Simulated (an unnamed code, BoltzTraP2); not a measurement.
# Band extrema and thermoelectric coefficients of LiVO2, part 3 of 4

How do electrons and holes move in LiVO2? Find the band edges, their curvature and the transport coefficients against doping.

unnamed code; DFT PBEsol+U, scalar-relativistic, plane waves, PAW.

So far, gap on the ground-state mesh (eV): step 2 (a first look on a coarse mesh) 1.64; step 3 (rough relaxation) 1.69; step 4 (relaxing the structure) 1.69. The relaxed cell has a = 2.939, c = 14.460 Å (conventional setting).

### Step 5. Tighter thresholds

The runs that follow take small differences, which need a base closer to rest than an ordinary relaxation gives.

Input file input.yaml:

```yaml
crystal:
  lattice:
    - [1.4695113843, 0.8484227933, 4.8201562165]
    - [-1.4695113843, 0.8484227933, 4.8201562165]
    - [0.0, -1.6968455866, 4.8201562165]
  atoms:
    - { symbol: Li, position: [1.0, 0.0, 0.0] }
    - { symbol: V, position: [0.5, 0.5, 0.5], spin: 1.7 }
    - { symbol: O, position: [0.243405119, 0.243405119, 0.243405119] }
    - { symbol: O, position: [0.756594881, 0.756594881, 0.756594881] }
kpoints:
  mp_grid: { grid: [12, 12, 12] }
hamiltonian:
  xc: pbesol
  hubbard: { sites: [{ species: V, l: d, u_eff: 3.25 }] }
scf:
  occupations: { method: gaussian, width: 0.02 }
output:
  forces: true
  stress: true
  eigenvalues: true
  populations: true
magnetization:
  spin_polarized: true
relax:
  adjacent_minimum: "off"
  f_tol: 0.001
  max_steps: 60
  cell: { stress_tol: 0.01 }
```

Command:

```
dft run input.yaml --threads 2 --pin off --max-ram 5120MiB --backend cpu --events-out ev --progress --plain --runs-dir out
```

Numbers of over 12 decimals in the logs are rounded to 6 here.

The log of the run:

```text
[...]
Crystal: 4 atoms, lattice volume = 36.058 Å³
Basis set: ecut = 420 eV, 683 PW (Γ), FFT grids on a1−a3, a2−a3, a3, exchange–correlation on 40×40×72 points (8 copies of the dense FFT grid, shifted against one another)
Bands: 19, of which v1, the nominal top of the filled ones, is band 14 counted from 1 (13 counted from 0)
[...]
- { symbol: V, position: [0.500000, 0.500000, 0.500000] }
    - { symbol: O, position: [0.243420, 0.243420, 0.243420] }
    - { symbol: O, position: [0.756580, 0.756580, 0.756580] }
--- Löwdin populations: 4 sites ---
  site symbol       q [e]    m [muB]
     0     Li      2.2847     0.0037
     1      V     11.7439     1.9846
     2      O      6.9042     0.0009
     3      O      6.9042     0.0009
  spilling = 0.005824 (of n_electrons = 28.000000)
[key lines of the parts left out:]
SCF converged after 6 iterations
Magnetization: 2.0000 μB (15.0000 up, 13.0000 down)
Free energy (F): -4211.698929 eV
Fermi energy:    10.912911 eV
P = ⅓ Tr σ = -0.0008 GPa (-0.008 kbar)
```

The job ended after 36 s (2 threads of Intel Xeon Platinum 8488C (Sapphire Rapids), shared host; peak memory 0.7 GiB; 68 s of CPU time).

Little changed from the start: no atom moved by 0.005 Å and no cell edge by 0.1 %.

This step gave:

```
site moments                        : -0.001702, 1.548, 0.006339, 0.006339 μB
pressure                            : -8.20e-4 GPa
gap by spin                         : 1.687, 3.985 eV
gap on the ground-state mesh        : 1.687 eV
direct gap on the ground-state mesh : 1.687 eV
```

The value for the gap on the ground-state mesh stays at 1.69 eV, as in step 4 (changed since: other force threshold).

### Step 6. Bands over the whole zone

A mesh of 18×18×18 points at fixed density shows where the extrema lie and feeds the interpolation.

Input file input.yaml:

```yaml
crystal:
  lattice:
    - [1.4695177755, 0.8484264833, 4.8201068156]
    - [-1.4695177755, 0.8484264833, 4.8201068156]
    - [0.0, -1.6968529665, 4.8201068156]
  atoms:
    - { symbol: Li, position: [1.0, 0.0, 0.0] }
    - { symbol: V, position: [0.5, 0.5, 0.5], spin: 1.7 }
    - { symbol: O, position: [0.2434204919, 0.2434204919, 0.2434204919] }
    - { symbol: O, position: [0.7565795081, 0.7565795081, 0.7565795081] }
kpoints:
  mp_grid: { grid: [12, 12, 12] }
  band_path:
    path:
      - [[0.0, 0.0, 0.0], [0.5, 0.5, 0.5], [0.8126784, 0.1873216, 0.5]]
      - [[0.5, -0.1873216, 0.1873216], [0.5, 0.0, 0.0], [0.0, 0.0, 0.0], [0.3436608, -0.3436608, 0.0]]
      - [[0.6563392, 0.0, 0.3436608], [0.5, 0.0, 0.5], [0.0, 0.0, 0.0]]
    npoints: 8
hamiltonian:
  xc: pbesol
  hubbard: { sites: [{ species: V, l: d, u_eff: 3.25 }] }
scf:
  occupations: { method: gaussian, width: 0.01 }
  n_extra_bands: 10
output:
  eigenvalues: true
  populations: true
  boltztrap: { nscf_kmesh: [18, 18, 18] }
magnetization:
  spin_polarized: true
checkpoint:
  read: start.run
  write: ck
  compress: false
  write_wavefunctions: false
  write_every: 100000
```

The log of the run:

```text
Warning: checkpoint.read: basis.xc_grid differs: saved 2, current 1 (points along each axis for each point of the dense box; where the key is left out runs that use forces, runs that use the stress, dielectric runs by a finite field, finite-displacement phonons, runs of phonons.displacement_patterns under a GGA or a meta-GGA, phonons by method: dfpt, dielectric runs by the response, runs on support functions, runs on [...]
[...]
Crystal: 4 atoms, lattice volume = 36.058 Å³
Basis set: ecut = 420 eV, 683 PW (Γ), FFT grids on a1−a3, a2−a3, a3
Bands: 24, of which v1, the nominal top of the filled ones, is band 14 counted from 1 (13 counted from 0)
Symmetry: 12 space group operations
[...]
k-points: 189 of 1728
[...]
SCF iter   2: F=-4211.698954 eV  HF=-4211.698954 eV  |F-HF|=1.01e-10  |Δ(HF+E_count)|=   1.72e-9  Δρ=3.51e-7 (↑3.51e-7 ↓3.03e-7)  dr2=5.37e-11  dr2_m=4.12e-12  M=2.000 μB ∫|m|=2.060 μB  ethr=1.00e-12  ⟨swp⟩=3.3  Hψ=19876  notcnv=0
SCF 1 converged in 2 iterations: F = -4211.698954 eV  dr2 = 5.37e-11
[...]
Symmetry: 4 space group operations
k-points: 476 of 1728
[...]
SCF iter   3: F=-4211.698954 eV  HF=-4211.698954 eV  |F-HF|=2.23e-8  |Δ(HF+E_count)|=   6.57e-9  Δρ=6.78e-6 (↑6.78e-6 ↓3.93e-6)  dr2=2.93e-8  dr2_m=1.53e-9  M=2.000 μB ∫|m|=2.060 μB  ethr=3.57e-10  ⟨swp⟩=1.0  Hψ=49504  notcnv=0
an SCF along what the orbitals of the run's state read of its open shells (or to have them read: on a GPU, or by another smearing), with 8 of the crystal's symmetry operations given up (476 k-points in place of 189), reached no lower state that the run goes on to. This is no proof of a minimum
NSCF: frozen V_eff on 59 k-points
[...]
SCF converged after 2 iterations
Magnetization: 2.0000 μB (15.0000 up, 13.0000 down)
Absolute magnetization: 2.0603 μB (∫|ρ↑−ρ↓|, with the PAW one-centre terms)
[...]
Per-site moments (μB) at R_I (Å): [(-0.00170194, 0.881800), (1.547658, 0.836384), (0.00633935, 0.836384), (0.00633935, 0.836384)]
Free energy (F): -4211.698954 eV
[...]
Internal energy: -4211.698954 eV  (E = F + TS)
E sigma→0 (E₀):  -4211.698954 eV
Fermi energy:    10.913035 eV
[...]
--- Band table (eV; the first three rows and the last of 378) ---
  k-point 0 ↑: bands = [... 10 lower, 8.0522, 8.1501, 8.1501, 8.5210, 8.5210, 12.0228, 14.1945, 14.1945, ... 6 higher]
  k-point 1 ↑: bands = [... 10 lower, 7.5204, 7.7132, 8.1129, 8.8344, 8.9303, 12.0417, 13.9850, 14.1740, ... 6 higher]
  k-point 2 ↑: bands = [... 10 lower, 6.5372, 7.2042, 8.0773, 9.0676, 9.3777, 12.0819, 13.7193, 14.1330, ... 6 higher]
  k-point 188 ↓: bands = [... 10 lower, 6.4227, 8.1070, 8.1070, 13.1769, 13.6608, 13.6608, 15.2472, 15.2472, ... 6 higher]
Occupation matrices written to <dir>
--- Löwdin populations: 4 sites ---
  site symbol       q [e]    m [muB]
     0     Li      2.2847     0.0037
     1      V     11.7439     1.9846
     2      O      6.9042     0.0009
     3      O      6.9042     0.0009
  spilling = 0.005824 (of n_electrons = 28.000000)
```

It took 53 s on 2 threads; peak memory 2.1 GiB.

This step gave:

* free energy: -4211.6990 eV

Electronic bands along the path, in eV, zero at the Fermi level of the run; # counts the bands kept:

| point | up #5 | up #6 | up #7 | up #8 | down #4 | down #5 | down #6 | down #7 |
| --- | --- | --- | --- | --- | --- | --- | --- | --- |
| Γ | -2.39 | -2.39 | 1.11 | 3.28 | -2.72 | -2.72 | 2.37 | 2.76 |
| halfway | -2.38 | -2.38 | 1.11 | 3.28 | -2.76 | -2.76 | 2.33 | 2.75 |
| T | -2.36 | -2.36 | 1.08 | 3.27 | -2.81 | -2.81 | 2.26 | 2.75 |
| halfway | -1.68 | -1.38 | 1.18 | 2.71 | -3.93 | -3.23 | 2.13 | 2.74 |
| H2 | -0.92 | -0.89 | 0.84 | 3.13 | -4.19 | -3.80 | 2.16 | 3.42 |
| jump to H0 | -0.92 | -0.89 | 0.84 | 3.13 | -4.19 | -3.80 | 2.16 | 3.42 |
| halfway | -1.05 | -0.93 | 1.00 | 3.12 | -4.25 | -4.17 | 2.05 | 3.43 |
| L | -1.58 | -1.04 | 1.18 | 3.18 | -3.95 | -3.54 | 1.60 | 3.52 |
| halfway | -1.72 | -1.23 | 1.21 | 2.79 | -3.28 | -3.08 | 2.05 | 3.00 |
| Γ | -2.39 | -2.39 | 1.11 | 3.28 | -2.72 | -2.72 | 2.37 | 2.76 |
| halfway | -1.52 | -1.09 | 1.19 | 2.92 | -3.82 | -3.25 | 2.28 | 2.91 |
| S0 | -0.92 | -0.85 | 0.84 | 3.12 | -4.23 | -3.86 | 2.18 | 3.51 |
| jump to S2 | -0.92 | -0.85 | 0.84 | 3.12 | -4.23 | -3.86 | 2.18 | 3.51 |
| halfway | -1.42 | -0.96 | 1.01 | 3.06 | -4.12 | -3.64 | 1.70 | 3.43 |
| F | -1.99 | -1.03 | 1.15 | 3.44 | -3.86 | -3.86 | 1.27 | 3.51 |
| halfway | -1.84 | -1.26 | 1.15 | 2.92 | -3.27 | -2.98 | 2.02 | 2.92 |
| Γ | -2.39 | -2.39 | 1.11 | 3.28 | -2.72 | -2.72 | 2.37 | 2.76 |

No band crosses the Fermi level on this path.

### Step 7. Search between mesh points

An extremum need not lie on a mesh point. Small steps around each candidate give slope and curvature, and a Newton step moves towards the true extremum.

input.yaml, the sections that differ from step 6:

```yaml
kpoints:
  mp_grid: { grid: [12, 12, 12] }
output:
  eigenvalues: true
  populations: true
  eigenstates:
    kpoints:
      - [0.0, 0.333333333, -0.333333333]
      - [0.016284053, 0.317049281, -0.333333333]
      - [0.009401602, 0.342734936, -0.352136538]
      - [0.053412674, 0.386746007, -0.27992066]
      - [0.018162501, 0.328466706, -0.346629207]
      - [0.004866627, 0.315170833, -0.32003746]
      - [0.049283028, 0.359587233, -0.29556487]
      - [-0.0262539, 0.284050306, -0.371101797]
      [... 30 more points cut here ...]
# crystal, hamiltonian, scf, magnetization, checkpoint: as in step 6
```

The log of the run:

```text
[...]
Crystal: 4 atoms, lattice volume = 36.058 Å³
Basis set: ecut = 420 eV, 683 PW (Γ), FFT grids on a1−a3, a2−a3, a3
Bands: 24, of which v1, the nominal top of the filled ones, is band 14 counted from 1 (13 counted from 0)
Symmetry: 12 space group operations
[...]
k-points: 189 of 1728
[...]
SCF iter   2: F=-4211.698954 eV  HF=-4211.698954 eV  |F-HF|=1.01e-10  |Δ(HF+E_count)|=   1.72e-9  Δρ=3.51e-7 (↑3.51e-7 ↓3.03e-7)  dr2=5.37e-11  dr2_m=4.12e-12  M=2.000 μB ∫|m|=2.060 μB  ethr=1.00e-12  ⟨swp⟩=3.3  Hψ=19876  notcnv=0
SCF 1 converged in 2 iterations: F = -4211.698954 eV  dr2 = 5.37e-11
[...]
Symmetry: 4 space group operations
k-points: 476 of 1728
[...]
SCF iter   3: F=-4211.698954 eV  HF=-4211.698954 eV  |F-HF|=2.23e-8  |Δ(HF+E_count)|=   6.57e-9  Δρ=6.78e-6 (↑6.78e-6 ↓3.93e-6)  dr2=2.93e-8  dr2_m=1.53e-9  M=2.000 μB ∫|m|=2.060 μB  ethr=3.57e-10  ⟨swp⟩=1.0  Hψ=49504  notcnv=0
[...]
SCF converged after 2 iterations
Magnetization: 2.0000 μB (15.0000 up, 13.0000 down)
Absolute magnetization: 2.0603 μB (∫|ρ↑−ρ↓|, with the PAW one-centre terms)
[...]
Per-site moments (μB) at R_I (Å): [(-0.00170194, 0.881800), (1.547658, 0.836384), (0.00633935, 0.836384), (0.00633935, 0.836384)]
Free energy (F): -4211.698954 eV
[...]
Internal energy: -4211.698954 eV  (E = F + TS)
E sigma→0 (E₀):  -4211.698954 eV
Fermi energy:    10.913035 eV
[...]
--- Band table (eV; the first three rows and the last of 378) ---
  k-point 0 ↑: bands = [... 10 lower, 8.0522, 8.1501, 8.1501, 8.5210, 8.5210, 12.0228, 14.1945, 14.1945, ... 6 higher]
  k-point 1 ↑: bands = [... 10 lower, 7.5204, 7.7132, 8.1129, 8.8344, 8.9303, 12.0417, 13.9850, 14.1740, ... 6 higher]
  k-point 2 ↑: bands = [... 10 lower, 6.5372, 7.2042, 8.0773, 9.0676, 9.3777, 12.0819, 13.7193, 14.1330, ... 6 higher]
  k-point 188 ↓: bands = [... 10 lower, 6.4227, 8.1070, 8.1070, 13.1769, 13.6608, 13.6608, 15.2472, 15.2472, ... 6 higher]
Occupation matrices written to <dir>
--- Löwdin populations: 4 sites ---
  site symbol       q [e]    m [muB]
     0     Li      2.2847     0.0037
     1      V     11.7439     1.9846
     2      O      6.9042     0.0009
     3      O      6.9042     0.0009
  spilling = 0.005824 (of n_electrons = 28.000000)
```

It took 47 s on 2 threads; peak memory 2.1 GiB; 88 s of CPU time.

The cell carries a net spin moment of 2.00 μB and an absolute one of 2.06 μB.

### Step 8. Locating the extrema

input.yaml, the sections that differ from step 7:

```yaml
output:
  eigenvalues: true
  populations: true
  eigenstates:
    kpoints:
      - [0.0, 0.340105312, -0.340105312]
      - [0.005428018, 0.334677295, -0.340105312]
      - [0.003133867, 0.34323918, -0.346373047]
      - [0.017804225, 0.357909537, -0.322301088]
      - [0.006054167, 0.338483103, -0.34453727]
      - [0.001622209, 0.334051145, -0.335673354]
      - [0.016427676, 0.348856612, -0.327515824]
      - [-0.0087513, 0.323677636, -0.3526948]
      [... 30 more points cut here ...]
# crystal, kpoints, hamiltonian, scf, magnetization, checkpoint: as in step 7
```

The log of the run:

```text
[...]
Crystal: 4 atoms, lattice volume = 36.058 Å³
Basis set: ecut = 420 eV, 683 PW (Γ), FFT grids on a1−a3, a2−a3, a3
Bands: 24, of which v1, the nominal top of the filled ones, is band 14 counted from 1 (13 counted from 0)
Symmetry: 12 space group operations
[...]
k-points: 189 of 1728
[...]
k-point 188 ↓: bands = [... 10 lower, 6.4227, 8.1070, 8.1070, 13.1769, 13.6608, 13.6608, 15.2472, 15.2472, ... 6 higher]
Occupation matrices written to <dir>
--- Löwdin populations: 4 sites ---
  site symbol       q [e]    m [muB]
     0     Li      2.2847     0.0037
     1      V     11.7439     1.9846
     2      O      6.9042     0.0009
     3      O      6.9042     0.0009
  spilling = 0.005824 (of n_electrons = 28.000000)
[key lines of the parts left out:]
SCF converged after 2 iterations
Magnetization: 2.0000 μB (15.0000 up, 13.0000 down)
Free energy (F): -4211.698954 eV
Fermi energy:    10.913035 eV
```

Wall time 48 s (2 threads); peak memory 2.1 GiB; 91 s of CPU time.

The cell carries a net spin moment of 2.00 μB and an absolute one of 2.06 μB.

### Step 9. Effective masses

The curvature is taken from levels at small steps around each extremum, in 13 directions and at two step lengths.

input.yaml, the sections that differ from step 8:

```yaml
output:
  eigenvalues: true
  populations: true
  eigenstates:
    kpoints:
      - [0.0, 0.340095234, -0.340095234]
      - [0.001871048, 0.338224185, -0.340095234]
      - [0.00108025, 0.341175484, -0.342255734]
      - [0.006137151, 0.346232384, -0.333958083]
      - [0.002086883, 0.339536055, -0.341622938]
      - [0.000559179, 0.33800835, -0.338567529]
      - [0.005662652, 0.343111824, -0.335755613]
      - [-0.00301659, 0.334432582, -0.344434854]
      [... 204 more points cut here ...]
# crystal, kpoints, hamiltonian, scf, magnetization, checkpoint: as in step 8
```

The log of the run:

```text
[...]
Crystal: 4 atoms, lattice volume = 36.058 Å³
Basis set: ecut = 420 eV, 683 PW (Γ), FFT grids on a1−a3, a2−a3, a3
Bands: 24, of which v1, the nominal top of the filled ones, is band 14 counted from 1 (13 counted from 0)
Symmetry: 12 space group operations
[...]
k-points: 189 of 1728
[...]
SCF iter   2: F=-4211.698954 eV  HF=-4211.698954 eV  |F-HF|=1.01e-10  |Δ(HF+E_count)|=   1.72e-9  Δρ=3.51e-7 (↑3.51e-7 ↓3.03e-7)  dr2=5.37e-11  dr2_m=4.12e-12  M=2.000 μB ∫|m|=2.060 μB  ethr=1.00e-12  ⟨swp⟩=3.3  Hψ=19876  notcnv=0
SCF 1 converged in 2 iterations: F = -4211.698954 eV  dr2 = 5.37e-11
[...]
Symmetry: 4 space group operations
k-points: 476 of 1728
[...]
SCF iter   3: F=-4211.698954 eV  HF=-4211.698954 eV  |F-HF|=2.23e-8  |Δ(HF+E_count)|=   6.57e-9  Δρ=6.78e-6 (↑6.78e-6 ↓3.93e-6)  dr2=2.93e-8  dr2_m=1.53e-9  M=2.000 μB ∫|m|=2.060 μB  ethr=3.57e-10  ⟨swp⟩=1.0  Hψ=49504  notcnv=0
[...]
SCF converged after 2 iterations
Magnetization: 2.0000 μB (15.0000 up, 13.0000 down)
Absolute magnetization: 2.0603 μB (∫|ρ↑−ρ↓|, with the PAW one-centre terms)
[...]
Per-site moments (μB) at R_I (Å): [(-0.00170194, 0.881800), (1.547658, 0.836384), (0.00633935, 0.836384), (0.00633935, 0.836384)]
Free energy (F): -4211.698954 eV
[...]
Internal energy: -4211.698954 eV  (E = F + TS)
E sigma→0 (E₀):  -4211.698954 eV
Fermi energy:    10.913035 eV
[...]
--- Band table (eV; the first three rows and the last of 378) ---
  k-point 0 ↑: bands = [... 10 lower, 8.0522, 8.1501, 8.1501, 8.5210, 8.5210, 12.0228, 14.1945, 14.1945, ... 6 higher]
  k-point 1 ↑: bands = [... 10 lower, 7.5204, 7.7132, 8.1129, 8.8344, 8.9303, 12.0417, 13.9850, 14.1740, ... 6 higher]
  k-point 2 ↑: bands = [... 10 lower, 6.5372, 7.2042, 8.0773, 9.0676, 9.3777, 12.0819, 13.7193, 14.1330, ... 6 higher]
  k-point 188 ↓: bands = [... 10 lower, 6.4227, 8.1070, 8.1070, 13.1769, 13.6608, 13.6608, 15.2472, 15.2472, ... 6 higher]
Occupation matrices written to <dir>
--- Löwdin populations: 4 sites ---
  site symbol       q [e]    m [muB]
     0     Li      2.2847     0.0037
     1      V     11.7439     1.9846
     2      O      6.9042     0.0009
     3      O      6.9042     0.0009
  spilling = 0.005824 (of n_electrons = 28.000000)
```

The job ended after 46 s (2 threads; peak memory 2.1 GiB; 88 s of CPU time).

Numbers from this step:

```yaml
gap: 1.676 eV
least_direct_gap_at_the_extrema: 1.690 eV
```

Principal masses from central differences at 0.008 and 0.03 1/Å; none where several bands meet, where no mass tensor could be fitted or where the gap at the point is too small for a parabola. Band extrema:

| band | point | k1 | k2 | k3 | valleys in the zone | degeneracy | E - E_VBM (eV) | direct gap there (eV) | m1 (m_e) | m2 (m_e) | m3 (m_e) | DOS mass of one valley (m_e) | conductivity mass (m_e) | non-parabolicity (1/eV) |
| --- | --- | --- | --- | --- | --- | --- | --- | --- | --- | --- | --- | --- | --- | --- |
| conduction | Γ-S_0 0.99 | 0 | 0.3401 | -0.3401 | 6 | 1 | 1.676 | 1.69 | - | - | - | - | - | - |
| conduction | T | -0.5 | -0.5 | -0.5 | 1 | 1 | 1.918 | 3.448 | 2.61 | 2.61 | 9.39 | 4 | 3.44 | - |
| conduction | Γ | 0 | 0 | 0 | 1 | 1 | 1.944 | 3.502 | 7.68 | 7.68 | 15.8 | 9.76 | 9.27 | - |
| valence | Γ-S_0 0.88 | 0 | 0.3022 | -0.3022 | 6 | 1 | 0 | 1.724 | 1.41 | 6.94 | 12 | 4.9 | 3.2 | - |

Cartesian directions of the cell. Directional masses, by row:

| band | point | branch from the edge | offset from the edge (eV) | m along 100 (m_e) | m along 010 (m_e) | m along 001 (m_e) | m along 110 (m_e) | m along 101 (m_e) | m along 011 (m_e) | m along 111 (m_e) |
| --- | --- | --- | --- | --- | --- | --- | --- | --- | --- | --- |
| conduction | Γ-S_0 0.99 | 1 | 0 | 2.32 | 2.05 | - | 2.44 | 6.49 | 4.75 | 4.83 |
| conduction | T | 1 | 0 | 2.61 | 2.61 | 9.4 | 2.61 | 4.08 | 4.08 | 3.44 |
| conduction | Γ | 1 | 0 | 7.67 | 7.67 | 15.6 | 7.67 | 10.4 | 10.2 | 9.32 |
| valence | Γ-S_0 0.88 | 1 | 0 | 1.78 | 3.51 | 11.4 | 1.51 | 2.57 | 4.45 | 1.87 |
| valence | Γ-S_0 0.88 | 2 | 0.0859 | 2.61 | 1.82 | 21.3 | 3.09 | 2.83 | 2.66 | 2.67 |

The band alignment (eV, zero at the valence-band maximum):

|  | energy (eV) |
| --- | --- |
| conduction Γ-S_0 0.99 | 1.68 |
| conduction T | 1.92 |
| conduction Γ | 1.94 |
| valence Γ-S_0 0.88 | 0.00 |
| valence Γ-S_0 0.88 | -0.09 |

The refined gap is 1.676 eV, 11 meV under the value on the ground-state mesh, which misses an extremum.

(Part 3 of 4 ends here.)

[Launcher and loader lines and one remark on files are left out of these logs.]

[Logs are printed without paths, hosts, clocks, repeated set-up lines and the standing remarks that a program may print on its own settings, such as how far it seeks lower states.]

[Hosts, paths, dates, database ids (printed as entryN), source tags and the programs' standing remarks are cut or masked in the printed files.]
